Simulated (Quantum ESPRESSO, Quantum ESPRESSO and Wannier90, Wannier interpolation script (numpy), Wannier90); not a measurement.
**Au: Hall response under strain**

Aim: follow the Hall conductivities of Au as the cell is strained.

Program: Quantum ESPRESSO and Wannier90. Level of theory: PBE, plane waves, spinors with spin–orbit coupling; Wannier interpolation. Results are calculated unless marked as measured.

The database entry behind the starting cell differs from later determinations by our own check (0.1 to 0.3 % short, probably kX units), so it need not match the best structure at ambient conditions.

### Step 1. The starting structure

The structure is cubic, space group Fm-3m (No. 225). The conventional cell has a = 4.070 Å, b = 4.070 Å, c = 4.070 Å, α = 90.00°, β = 90.00°, γ = 90.00°. Nearest to Au lie 12 Au at 2.88 Å.

The cell is taken from the Crystallography Open Database. 

### Step 2. SCF on spinors, Quantum ESPRESSO

A spin Hall current needs spin–orbit coupling here, so the states are spinors from the start. The run fixes the density and the energy scale for the windows of the Wannier step.

The input, scf.in:

```
&control
  calculation = 'scf', prefix = 'w', outdir = './tmp', pseudo_dir = './pseudo'
/
&system
  ibrav = 0, nat = 1, ntyp = 1
  ecutwfc = 65
  occupations = 'smearing', smearing = 'fd', degauss = 0.003675
  nbnd = 29
  noncolin = .true., lspinorb = .true.
/
&electrons
  conv_thr = 1e-09, mixing_beta = 0.4, mixing_mode = 'plain', electron_maxstep = 100
/
CELL_PARAMETERS angstrom
 0.00000000 2.03500000 2.03500000
 2.03500000 0.00000000 2.03500000
 2.03500000 2.03500000 0.00000000
ATOMIC_SPECIES
 Au 1.0 Au.upf
ATOMIC_POSITIONS crystal
 Au 0.00000000 0.00000000 0.00000000
K_POINTS automatic
 9 9 9 0 0 0
```

Launch:

```
$ OMP_NUM_THREADS=1 mpirun -n 4 pw.x -nk 4 -in scf.in > scf.out
```

What it wrote:

```text
[excerpt: banner, timings and solver notes left out]
Program PWSCF v.7.5 starts
     bravais-lattice index     =            0
     lattice parameter (alat)  =       5.4385  a.u.
     unit-cell volume          =     113.7417 (a.u.)^3
     number of atoms/cell      =            1
     number of atomic types    =            1
     number of electrons       =        19.00
     number of Kohn-Sham states=           29
[...]
Called by electrons:
     Called by c_bands:
     Called by *egterg:
     Called by h_psi:
                                        0.00s GPU  (     310 calls)
     General routines
     Parallel routines
=------------------------------------------------------------------------------=
   JOB DONE.
=------------------------------------------------------------------------------=
=------------------------------------------------------------------------------=
   JOB DONE.
=------------------------------------------------------------------------------=
[key lines of the parts left out:]
!    total energy              =    -295.40761274 Ry
the Fermi energy is    20.9405 ev
convergence has been achieved in   8 iterations
```

Elapsed: 3.8 s, on 4 MPI ranks of AMD EPYC 9R45, shared host; 14 s of CPU time.

Read from the output:

* Fermi energy: 20.94 eV

The run, held to time reversal, converged; its Fermi energy lies at 20.94 eV on this program's zero.

### Step 3. States on the Wannier mesh

This interface needs every point of a uniform mesh, without symmetry, and many empty states for the outer window.

The input, nscf.in:

```
&control
  calculation = 'nscf', prefix = 'w', outdir = './tmp', pseudo_dir = './pseudo', verbosity = 'low'
/
&system
  ibrav = 0, nat = 1, ntyp = 1
  ecutwfc = 65
  occupations = 'smearing', smearing = 'fd', degauss = 0.003675
  nbnd = 46
  noncolin = .true., lspinorb = .true.
  nosym = .true., noinv = .true.
/
&electrons
  conv_thr = 1e-09, mixing_beta = 0.4, mixing_mode = 'plain', electron_maxstep = 100, diago_full_acc = .true.
/
CELL_PARAMETERS angstrom
 0.00000000 2.03500000 2.03500000
 2.03500000 0.00000000 2.03500000
 2.03500000 2.03500000 0.00000000
ATOMIC_SPECIES
 Au 1.0 Au.upf
ATOMIC_POSITIONS crystal
 Au 0.00000000 0.00000000 0.00000000
K_POINTS crystal
216
 0.0000000000 0.0000000000 0.0000000000 0.00462963
 0.0000000000 0.0000000000 0.1666666667 0.00462963
 0.0000000000 0.0000000000 0.3333333333 0.00462963
 ... (the rest of the uniform mesh)
```

Launch:

```
$ OMP_NUM_THREADS=1 mpirun -n 4 pw.x -nk 4 -in nscf.in > nscf.out
```

What it wrote:

```text
[excerpt: banner, timings and solver notes left out]
[banner, memory and clock lines left out]
     bravais-lattice index     =            0
     lattice parameter (alat)  =       5.4385  a.u.
     unit-cell volume          =     113.7417 (a.u.)^3
     number of atoms/cell      =            1
     number of atomic types    =            1
     number of electrons       =        19.00
     number of Kohn-Sham states=           46
     kinetic-energy cutoff     =      65.0000  Ry
     charge density cutoff     =     260.0000  Ry
[...]
Dense  grid:     7991 G-vectors     FFT dimensions: (  27,  27,  27)
     The potential is recalculated from file :
     ./tmp/w.save/charge-density
     Starting wfcs are   20 randomized atomic wfcs +   26 random wfcs
     Band Structure Calculation
     End of band structure calculation
     Number of k-points >= 100: set verbosity='high' to print the bands.
     the Fermi energy is    21.0702 ev
     (compare with:    20.9405 eV, computed in scf)
     XML data file, pseudopotentials, collected wavefunctions
                                        0.00s GPU  (    1699 calls)
                                        0.00s GPU  (    1699 calls)
```

Wall time 21 s (4 MPI ranks); 83 s of CPU time.

### Step 4. Overlaps, projections and spin matrices

Overlaps between neighbouring points give spreads and the position operator; the spin matrices serve the spin current.

The input, pw2wan.in:

```
&inputpp
  outdir = './tmp', prefix = 'w', seedname = 'w'
  write_mmn = .true., write_amn = .true., write_spn = .true., spn_formatted = .true.
/
```

Launch:

```
$ OMP_NUM_THREADS=1 mpirun -n 4 pw2wannier90.x -in pw2wan.in > pw2wannier90.out
```

What it wrote:

```text
[excerpt: banner, timings and solver notes left out]
[banner, memory and clock lines left out]
     Reading nscf_save data
     ./tmp/w.save/
     IMPORTANT: XC functional enforced from input :
     Exchange-correlation= PBE
                           (   1   4   3   4   0   0   0)
     Any further DFT definition will be discarded
     Please, verify this is what you really want
     Reading collected, re-writing distributed wavefunctions
      Spin CASE ( non-collinear )
  Wannier mode is: standalone
  -----------------
  *** Reading nnkp
  -----------------
[...]
0.000000    0.000000    0.000000  1  1  1    1.000000
[... cut ...]
  *** Compute  A projections
  Number of local k points =      216
  AMN calculated
  ---------------
  *** Compute  M
  ---------------
  Number of local k points =      216
  MMN calculated
  ------------------
  *** Compute  Spin
  ------------------
  Number of local k points =      216
  SPIN calculated
  *** Orbital terms are not computed
  *** SHC terms are not computed
  ----------------
  *** Write bands
  ----------------
  *** Plot info is not printed
  *** Parity info is not printed
  ------------
  *** Stop pp
  ------------
     Internal routines:
     Internal routines:
```

Wall time 8.6 s (4 MPI ranks); 34 s of CPU time.

### Step 5. Wannier90

Wannier90 first disentangles the subspace, then fixes the gauge.

The input, w.win:

```
num_wann = 18
num_bands = 38
exclude_bands = 1-8
dis_win_max = 58.09
dis_froz_max = 23.94
dis_num_iter = 200
dis_conv_tol = 1e-7
dis_mix_ratio = 0.8
num_iter = 200
conv_tol = 1e-6
conv_window = 4
num_print_cycles = 50
guiding_centres = true
spinors = true
spn_formatted = true
write_u_matrices = true
begin projections
f=0.000000,0.000000,0.000000:s;p;d
end projections
begin unit_cell_cart
ang
 0.00000000 2.03500000 2.03500000
 2.03500000 0.00000000 2.03500000
 2.03500000 2.03500000 0.00000000
end unit_cell_cart
begin atoms_frac
Au 0.00000000 0.00000000 0.00000000
end atoms_frac
mp_grid = 6 6 6
begin kpoints
 0.0000000000 0.0000000000 0.0000000000
 0.0000000000 0.0000000000 0.1666666667
 0.0000000000 0.0000000000 0.3333333333
 ... (the rest of the uniform mesh)
end kpoints
```

Launch:

```
$ OMP_NUM_THREADS=1 mpirun -n 4 wannier90.x w > wannier90.out
```

What it wrote:

```text
[excerpt: banners, tables of k-points and intermediate centres left out]
                                    SYSTEM
                                    ------
                              Lattice Vectors (Ang)
                    a_1     0.000000   2.035000   2.035000
                    a_2     2.035000   0.000000   2.035000
                    a_3     2.035000   2.035000   0.000000
                   Unit Cell Volume:      16.85479  (Ang^3)
                        Reciprocal-Space Vectors (Ang^-1)
                    b_1    -1.543780   1.543780   1.543780
[...]
 All done: wannier90 exiting
```

This step gave:

| Property | Result |
| --- | --- |
| gauge-invariant spread | 14.00 Å² |
| diagonal spread | 6.30e-4 Å² |
| off-diagonal spread | 8.860 Å² |
| total spread | 22.87 Å² |

Interpolated by postw90 (geninterp) along a path through the zone, the model misses the run's bands near the Fermi energy by 21 meV r.m.s. (56 meV at most).

### Step 6. Berry-phase sums

The spin Berry curvature peaks sharply where spin–orbit coupling splits states near the Fermi energy, so the sum is repeated on finer meshes, and a temperature smooths the occupation step.

A script takes Wannier90's subspace and gauge as they are, with no iterations of its own, and reads the exact spin matrices. Pairs of states closer than 0.02 eV are damped in the spin and orbital sums (the key broadening serves the optics alone). Meshes are rounded to multiples of the Wannier mesh, and the results are averaged over the point group, which imposes its zeros and equalities. 

The input, berry.in:

```
seed = w
model = wannier90
reduce_mesh = true
fermi_energy = 20.94051
temperature = 300
threads = 4
electrons = 11
meshes = 42 42 42  90 90 90  132 132 132
outer_window = 10.84 58.09
frozen_window = 10.84 23.94
broadening = 0.05
```

Launch:

```
$ python berry.py berry.in
```

What it wrote:

```text
Wannier interpolation of Berry-phase quantities

 bands 38, functions 18, k-points 216 (6 6 6), neighbours 8
 states in the outer window: 32 to 36; frozen: 10 to 12
 subspace: Omega_I = 14.0043 A^2 [...]; least singular value of the projections 1.68e-01; [...]; share on the trial orbitals 0.9959
 total spread 22.8652 A^2
   n      centre (A)                     spread (A^2)
   1    0.0000    0.0000    0.0000     1.6122
   2    0.0000    0.0000    0.0000     1.6122
   3    0.0000    0.0000    0.0000     1.9959
   4    0.0000    0.0000    0.0000     1.9959
   5    0.0000    0.0000    0.0000     1.9959
   6    0.0000    0.0000    0.0000     1.9959
[...]
sums are averaged over 96 operations of the point group (48 with time reversal)
 Fermi level of the model for 11 electrons at 300 K: 21.1108 eV (+170 meV from the typed one)
 model ready after 2 s

 anomalous Hall conductivity at the Fermi level (S/cm)
   mesh            T = 0: yz          zx          xy    |  T: yz          zx          xy       seconds   points summed
   42   42   42          0.0         0.0         0.0  |         0.0         0.0         0.0       4.9     74088
   90   90   90          0.0         0.0         0.0  |         0.0         0.0         0.0       1.8     25920
  132  132  132          0.0         0.0         0.0  |         0.0         0.0         0.0       4.9     70848
 mesh 42 42 42: spin Hall z:xy x:yz y:zx     361.0     361.0     361.0; orbital    -787.0    -787.0    -787.0; Nernst   0.000   0.000   0.000
 mesh 90 90 90: spin Hall z:xy x:yz y:zx     360.8     360.8     360.8; orbital    -786.3    -786.3    -786.3; Nernst   0.000   0.000   0.000
 mesh 132 132 132: spin Hall z:xy x:yz y:zx     360.7     360.7     360.7; orbital    -786.6    -786.6    -786.6; Nernst   0.000   0.000   0.000
 largest part removed by the averaging on the shifted mesh 42 42 42 (noise of model and mesh): ahc 0, shc 0, ohc 1

 at the Fermi level, T = 300 K: states below 11.000, density of states 0.292 /eV a cell
[...]
plasma energies xx yy zz (eV):    8.739    8.739    8.739
[...]
spin Hall conductivity ((hbar/e) S/cm); rows current, columns field
   x         0.0        0.0        0.0
             0.0        0.0      360.7
             0.0     -360.7        0.0
   y         0.0        0.0     -360.7
             0.0        0.0        0.0
           360.7        0.0        0.0
   z         0.0      360.7        0.0
          -360.7        0.0        0.0
             0.0        0.0        0.0
 orbital (atom-centred) Hall conductivity ((hbar/e) S/cm); rows current, columns field
   x         0.0        0.0        0.0
             0.0        0.0     -786.6
             0.0      786.6        0.0
   y         0.0        0.0      786.6
             0.0        0.0        0.0
          -786.6        0.0        0.0
   z         0.0     -786.6        0.0
           786.6        0.0        0.0
             0.0        0.0        0.0
[...]
done after 14 s
```

It took 14 s on 4 threads; peak memory 0.26 GiB.

Counting electrons on the dense mesh moves the Fermi energy by +170 meV from the typed one; the mesh and smearing of the self-consistent run and the miss of the model all enter. All sums of the script use the moved value.

The model follows the run's bands within 1.5 eV of the Fermi energy to 21 meV r.m.s. and 56 meV at worst, inside the 50 and 400 meV that were set as limits.

On the meshes from coarse to fine the spin Hall component z:xy at 300 K reads 361, 361 and 361 (hbar/e) S/cm. The last step changes it by under 1 %, so at the Fermi energy the sum has settled for this model.

T = 300 K, mesh [132, 132, 132]. The spin Hall conductivity, z:xy = x:yz = y:zx by shift of the Fermi energy, zero at the neutral filling:

shift of the Fermi energy (eV), spin Hall conductivity, z:xy = x:yz = y:zx ((hbar/e) S/cm) and a bar from the least value:
```
    -1.50       1207 ##############################
    -1.40       1048 #########################
    -1.35        983 #######################
    -1.25        874 ####################
    -1.20        829 ###################
    -1.10        754 ################
    -1.00        693 ##############
    -0.95        666 ##############
    -0.85        616 ############
    -0.75        572 ###########
    -0.70        552 ##########
    -0.60        515 #########
    -0.55        498 ########
    -0.45        466 ########
    -0.35        438 #######
    -0.30        426 ######
    -0.20        402 ######
    -0.10        380 #####
    -0.05        370 #####
     0.00        361 ####
     0.05        352 ####
     0.10        343 ####
     0.20        327 ###
     0.30        313 ###
     0.35        306 ###
     0.45        294 ##
     0.55        282 ##
     0.60        277 ##
     0.70        268 #
     0.75        263 #
     0.85        255 #
     0.95        247 #
     1.00        244 #
     1.10        237 #
     1.20        232 
     1.25        229 
     1.35        225 
     1.40        223 
     1.50        219
```

### Step 7. SCF on spinors, Quantum ESPRESSO

The cell is changed (axial strain -0.040, counted from the unstrained cell), and the chain is run anew.

The cell differs from the one that the last finished run ended in (a 2.878 → 2.851 Å, b 2.878 → 2.851 Å, c 2.878 → 2.937 Å, α 60.0 → 59.0°, β 60.0 → 59.0°, γ 60.0 → 62.0°).

Edit scf.in of step 2 so:

```diff
@@ -14,5 +14,5 @@
 CELL_PARAMETERS angstrom
- 0.00000000 2.03500000 2.03500000
- 2.03500000 0.00000000 2.03500000
- 2.03500000 2.03500000 0.00000000
+ 0.00000000 2.07696318 1.95360000
+ 2.07696318 0.00000000 1.95360000
+ 2.07696318 2.07696318 0.00000000
 ATOMIC_SPECIES
```

Launch:

```
$ OMP_NUM_THREADS=1 mpirun -n 4 pw.x -nk 4 -in scf.in > scf.out
```

What it wrote:

```text
[excerpt: banner, timings and solver notes left out]
[banner, memory and clock lines left out]
     bravais-lattice index     =            0
     lattice parameter (alat)  =       5.3883  a.u.
     unit-cell volume          =     113.7417 (a.u.)^3
     number of atoms/cell      =            1
     number of atomic types    =            1
     number of electrons       =        19.00
     number of Kohn-Sham states=           29
[...]
The total energy is F=E-TS. E is the sum of the following terms:
     one-electron contribution =     -81.10330904 Ry
     hartree contribution      =      51.60772178 Ry
     xc contribution           =     -50.72072017 Ry
     ewald contribution        =    -215.19078278 Ry
     convergence has been achieved in   8 iterations
     XML data file, charge density, pseudopotentials, collected wavefunctions
                                        0.00s GPU  (     630 calls)
                                        0.00s GPU  (     630 calls)
[key lines of the parts left out:]
!    total energy              =    -295.40715811 Ry
the Fermi energy is    21.0938 ev
```

The job ended after 7.3 s (4 MPI ranks).

Numbers from this step:

```
Fermi energy : 21.09 eV
```

The run, held to time reversal, converged; its Fermi energy lies at 21.09 eV on this program's zero.

### Step 8. Wannier90

Wannier90 is run for this member, with up to 200 localisation steps.

Edit w.win of step 5 so:

```diff
@@ -3,4 +3,4 @@
 exclude_bands = 1-8
-dis_win_max = 58.09
-dis_froz_max = 23.94
+dis_win_max = 58.37
+dis_froz_max = 24.09
 dis_num_iter = 200
@@ -21,5 +21,5 @@
 ang
- 0.00000000 2.03500000 2.03500000
- 2.03500000 0.00000000 2.03500000
- 2.03500000 2.03500000 0.00000000
+ 0.00000000 2.07696318 1.95360000
+ 2.07696318 0.00000000 1.95360000
+ 2.07696318 2.07696318 0.00000000
 end unit_cell_cart
```

Launch:

```
$ OMP_NUM_THREADS=1 mpirun -n 4 wannier90.x w > wannier90.out
```

What it wrote:

```text
[excerpt: banners, tables of k-points and intermediate centres left out]
                                    SYSTEM
                                    ------
                              Lattice Vectors (Ang)
                    a_1     0.000000   2.076963   1.953600
                    a_2     2.076963   0.000000   1.953600
                    a_3     2.076963   2.076963   0.000000
                   Unit Cell Volume:      16.85479  (Ang^3)
                        Reciprocal-Space Vectors (Ang^-1)
                    b_1    -1.512589   1.512589   1.608104
[...]
 All done: wannier90 exiting
```

Read from the output:

| Item | Value |
| --- | --- |
| gauge-invariant spread | 14.00 Å² |
| diagonal spread | 6.25e-4 Å² |
| off-diagonal spread | 8.835 Å² |
| total spread | 22.83 Å² |

Interpolated by postw90 (geninterp) along a path through the zone, the model misses the run's bands near the Fermi energy by 26 meV r.m.s. (62 meV at most).

[end of part 1 of 2]

[Logs and program files are shortened in this print: banners, set-up blocks, solver, clock and traceback lines can be left out without a mark of their own.]

[Logs are printed without paths, hosts, clocks, repeated set-up lines and the standing remarks that a program may print on its own settings, such as how far it seeks lower states.]

[Hosts, paths, dates, database ids (printed as entryN), source tags and the programs' standing remarks are cut or masked in the printed files.]

[Where a cell is said to come from a database of computed structures, the database is the Materials Project.]

[Lattice constants of own cells that a recipe calls measured were typed without a cited source.]
